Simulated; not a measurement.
## The substitutional impurity Si_Al in AlN (P6_3mc) at charge +1

How does the lattice of AlN (P6_3mc) respond to Si_Al at charge +1, and which states lie at the filling edge? The model is a cell of 72 host atoms with 1 Al taken out and 1 Si put in.

Calculated with an electronic-structure code; plane-wave PAW DFT, r2SCAN and HSE06; relaxation and single points of a defect supercell at fixed charge in a uniform background.

Report form: the programs' logs are mostly left out.

### 1. The starting structure

The cell holds 72 atoms: 35 Al, 36 N and 1 Si. Its edges and angles: a = 9.320 Å, b = 9.320 Å, c = 9.956 Å, α = 90.0°, β = 90.0°, γ = 120.0°. It derives from AlN (space group P6_3mc). Nearest the centre at fractional (0.444, 0.556, 0.500): Si34 at 0.00 Å, N11 at 1.89 Å, N43 at 1.89 Å, N35 at 1.89 Å, N40 at 1.90 Å, Al9 at 3.07 Å, Al13 at 3.07 Å, Al41 at 3.07 Å. The cell carries charge +1.

Screening for the image-charge correction: ε∞ = (4.49, 4.49, 4.72), ε0 = (8.15, 8.15, 9.65), computed on the host (DFPT, PBEsol, on the r2SCAN cell), and a cell off the functional's own equilibrium shifts the ionic part.

The cell's shortest repeat is 9.3 Å.

### 2. Relaxation, r2SCAN

Each atom starts 0.05 Å or so off its site in a random direction: a symmetric start keeps its symmetry, and would miss off-centre moves and Jahn–Teller distortions. Forces are taken at one point at (¼, ¼, ¼). The cell holds 1 electron fewer than the neutral one, with a uniform background that keeps it neutral on the whole.

qp1.relax/input.yaml

```yaml
crystal:
  lattice:
    - [3.10652185, 3.0e-08, 0.0]
    - [-1.55326095, 2.69032682, 0.0]
    - [0.0, 0.0, 4.97823886]
  atoms:
    - { symbol: Al, position: [0.666667, 0.333333, 0.499203] }
    - { symbol: Al, position: [0.333333, 0.666667, 0.999203] }
    - { symbol: "N", position: [0.666667, 0.333333, 0.880797] }
    - { symbol: "N", position: [0.333333, 0.666667, 0.380797] }
  supercell: [3, 3, 2]
  defects: [{ substitution: { at: 33, symbol: Si } }]
total_charge: 1
basis:
  ecutwfc: 500
  xc_grid: 2
hamiltonian:
  xc: r2scan
  pseudopotentials: { kind: paw, paw: { folder: soft_1 } }
kpoints:
  mp_grid: { grid: [1, 1, 1], shift: [0.25, 0.25, 0.25] }
scf:
  occupations: { method: fixed }
  max_iter: 100
output:
  forces: true
  charged_corrections:
    epsilon: [4.49, 4.49, 4.72]
    static_epsilon: [8.15, 8.15, 9.65]
    defect_position: [0.444444, 0.555556, 0.499602]
relax:
  f_tol: 0.02
  max_steps: 60
  random_displacement: { amplitude: 0.05, seed: 8631 }
checkpoint:
  write: "../qp1.relax.run"
  compress: false
  write_wavefunctions: true
  write_every: 100000
```

Run with:

```bash
> dft run input.yaml --threads 8 --pin off --max-ram 18841MiB --backend cpu --events-out ev --progress --plain --runs-dir out
```

Wall time 31 s (8 threads of Arm Neoverse V2, shared host); peak memory 1.7 GiB.

Step by step:

| step | energy less that of the first step (eV) | largest force component (eV/Å) |
| --- | --- | --- |
| 1 | 0.0000 | 3.2025 |
| 2 | -1.9892 | 1.8257 |
| 3 | -2.8102 | 0.2706 |
| 4 | -2.8187 | 0.0341 |
| 5 | -2.8195 | 0.0067 |

The atoms that moved most (Å, from the sites as typed, ahead of the random displacement, the mean shift of all atoms taken out):

| atom | dx | dy | dz | length |
| --- | --- | --- | --- | --- |
| N35 | -0.093 | 0.054 | 0.031 | 0.112 |
| N43 | -0.003 | -0.105 | 0.031 | 0.109 |
| N11 | 0.089 | 0.055 | 0.031 | 0.109 |
| N40 | 0.003 | -0.002 | -0.109 | 0.109 |
| N39 | -0.010 | 0.006 | -0.018 | 0.021 |
| Al41 | 0.000 | -0.013 | -0.016 | 0.021 |
| Al9 | 0.012 | 0.006 | -0.016 | 0.021 |
| Al33 | -0.011 | 0.006 | -0.016 | 0.020 |

The largest force component ends at 0.0067 eV/Å, within the tolerance of 0.02 eV/Å. The energy fell by 2.82 eV, counted from the randomly displaced start.

Neighbours of Si34 at the end:

| atom | distance (Å) |
| --- | --- |
| N35 | 1.780 |
| N40 | 1.781 |
| N11 | 1.782 |
| N43 | 1.782 |
| Al13 | 3.063 |
| Al45 | 3.063 |
| Al37 | 3.064 |
| Al41 | 3.082 |
| Al9 | 3.082 |
| Al33 | 3.082 |
| N36 | 3.102 |
| Al10 | 3.112 |
| Al26 | 3.112 |
| Al42 | 3.112 |
| Al58 | 3.113 |
| Al66 | 3.113 |

### 3. Relaxation, HSE06

A change of functional changes the forces, most of all where a carrier localises, so the structure is relaxed again under HSE06.

qp1.hrelax/input.yaml

```yaml
crystal:
  checkpoint: "../qp1.relax.run"
  host: checkpoint
total_charge: 1
basis:
  ecutwfc: 420
  xc_grid: 2
hamiltonian:
  xc: hse06
  pseudopotentials: { kind: paw, paw: { folder: soft_1 } }
kpoints:
  mp_grid: { grid: [1, 1, 1], shift: [0.25, 0.25, 0.25] }
scf:
  occupations: { method: fixed }
  max_iter: 100
output:
  forces: true
  charged_corrections:
    epsilon: [4.49, 4.49, 4.72]
    static_epsilon: [8.15, 8.15, 9.65]
    defect_position: [0.444444, 0.555556, 0.499602]
relax:
  f_tol: 0.03
  max_steps: 40
  escape_saddle: false
checkpoint:
  write: "../qp1.hrelax.run"
  compress: false
  write_wavefunctions: true
  write_every: 100000
```

It took 1.7 min on 8 threads; peak memory 1.9 GiB; 13 min of CPU time.

No atom moved by 0.005 Å in the relaxation.

The largest force component ends at 0.0191 eV/Å, within the tolerance of 0.03 eV/Å. The energy fell by 0.00 eV.

Neighbours of Si34 at the end:

| atom | distance (Å) |
| --- | --- |
| N35 | 1.779 |
| N40 | 1.780 |
| N11 | 1.782 |
| N43 | 1.782 |
| Al13 | 3.063 |
| Al45 | 3.064 |
| Al37 | 3.064 |
| Al41 | 3.082 |
| Al9 | 3.082 |
| Al33 | 3.082 |
| N36 | 3.102 |
| Al10 | 3.112 |
| Al42 | 3.112 |
| Al26 | 3.112 |
| Al58 | 3.112 |
| Al66 | 3.112 |

### 4. Single point

This run also reports how far each state near the gap is spread.

qp1.hyb/input.yaml

```yaml
crystal:
  checkpoint: "../qp1.hrelax.run"
  host: checkpoint
total_charge: 1
basis:
  ecutwfc: 420
  xc_grid: 2
hamiltonian:
  xc: hse06
  pseudopotentials: { kind: paw, paw: { folder: soft_1 } }
kpoints:
  mp_grid: { grid: [1, 1, 1], shift: [0.25, 0.25, 0.25] }
scf:
  occupations: { method: fixed }
  max_iter: 100
output:
  forces: true
  charged_corrections:
    epsilon: [4.49, 4.49, 4.72]
    static_epsilon: [8.15, 8.15, 9.65]
    defect_position: [0.444444, 0.555556, 0.499602]
  eigenvalues: true
  eigenstates: { localisation: true }
  populations: true
checkpoint:
  read: "../qp1.hrelax.run"
  write: "../qp1.hyb.run"
  compress: false
  write_wavefunctions: false
  write_every: 100000
```

Wall time 39 s (8 threads); peak memory 2 GiB; 4.8 min of CPU time.

From eigenstates.tsv, first k-point; energies on the run's zero. The participation number counts the atoms that a state is spread over, of 72; bands count from 0.

| spin | band | energy (eV) | occupation | participation | largest share on | share |
| --- | --- | --- | --- | --- | --- | --- |
| both | 138 | 5.665 | 2.00 | 39.6 | N55 | 0.05 |
| both | 139 | 5.686 | 2.00 | 38.5 | N39 | 0.06 |
| both | 140 | 5.832 | 2.00 | 40.4 | N36 | 0.05 |
| both | 141 | 5.874 | 2.00 | 39.9 | N23 | 0.05 |
| both | 142 | 5.927 | 2.00 | 36.5 | N52 | 0.04 |
| both | 143 | 6.038 | 2.00 | 41.9 | N51 | 0.04 |
| both | 144 | 12.818 | 0.00 | 62.5 | Si34 | 0.04 |
| both | 145 | 12.874 | 0.00 | 63.3 | Si34 | 0.04 |
| both | 146 | 13.080 | 0.00 | 62.6 | Si34 | 0.03 |
| both | 147 | 13.139 | 0.00 | 63.8 | Si34 | 0.03 |
| both | 148 | 13.186 | 0.00 | 65.8 | Al66 | 0.02 |

Under HSE06 at one point at (¼, ¼, ¼), the highest filled state is spread over 42 of 72 atoms, and the lowest empty one, 6.78 eV above it, is spread over 62 of 72 atoms.

Löwdin populations of the atoms near the centre, and their excess over far atoms of the same element, which can also hold differences between inequivalent host sites (the log counts sites from 0):

| atom | distance from the centre (Å) | electrons | excess |
| --- | --- | --- | --- |
| Si34 | 0.01 | 2.627 | - |
| N11 | 1.78 | 5.967 | -0.072 |
| N35 | 1.78 | 5.968 | -0.072 |
| N43 | 1.78 | 5.967 | -0.072 |
| N40 | 1.79 | 5.976 | -0.063 |
| Al13 | 3.07 | 1.879 | -0.001 |
| Al9 | 3.07 | 1.880 | 0.001 |
| Al45 | 3.07 | 1.879 | -0.001 |

### 5. What came out

```json
{"charge": "+1", "total moment": "none, the run has no spin polarisation", "energy gained in the first finished relaxation of this state as set up": "2.82 eV, from the randomly displaced start", "largest displacement from the ideal sites (HSE06)": "0.11 Å, counted against the far atoms", "neighbours of Si34 (HSE06)": "N 1.78, N 1.78, N 1.78, N 1.78, Al 3.06, Al 3.06, Al 3.06, Al 3.08, Al 3.08, Al 3.08, N 3.10, Al 3.11, Al 3.11, Al 3.11 Å", "move of Si34 off its site": "0.01 Å", "highest filled state at the first k-point": "spread over 42 of 72 atoms", "lowest empty state at the first k-point": "6.78 eV above it, spread over 62 of 72 atoms"}
```

At charge +1 the cell relaxes by 2.82 eV from its start (a figure that depends in part on that start) in its first finished relaxation; after the last one (HSE06) atoms stand up to 0.11 Å from the ideal sites; at the first k-point the highest filled state is spread over 42 of 72 atoms and the lowest empty one lies 6.78 eV above it. The energy fell by 2.819 eV from the randomly displaced start; against the sites as typed, N35 ends farthest off, by 0.11 Å, once the mean shift is taken out. Limits: one k-point off the zone centre stands for the whole zone.

[Logs are printed without paths, hosts, clocks, repeated set-up lines and the standing remarks that a program may print on its own settings, such as how far it seeks lower states.]

[Hosts, paths, dates, database ids (printed as entryN), source tags and the programs' standing remarks are cut or masked in the printed files.]

[A defect's name tells the site on which it was built; relaxed atoms can leave that site.]

[For some hosts the program warned that the k-mesh of the response run may be too coarse for force constants and the static dielectric constant; such warnings are not shown here.]
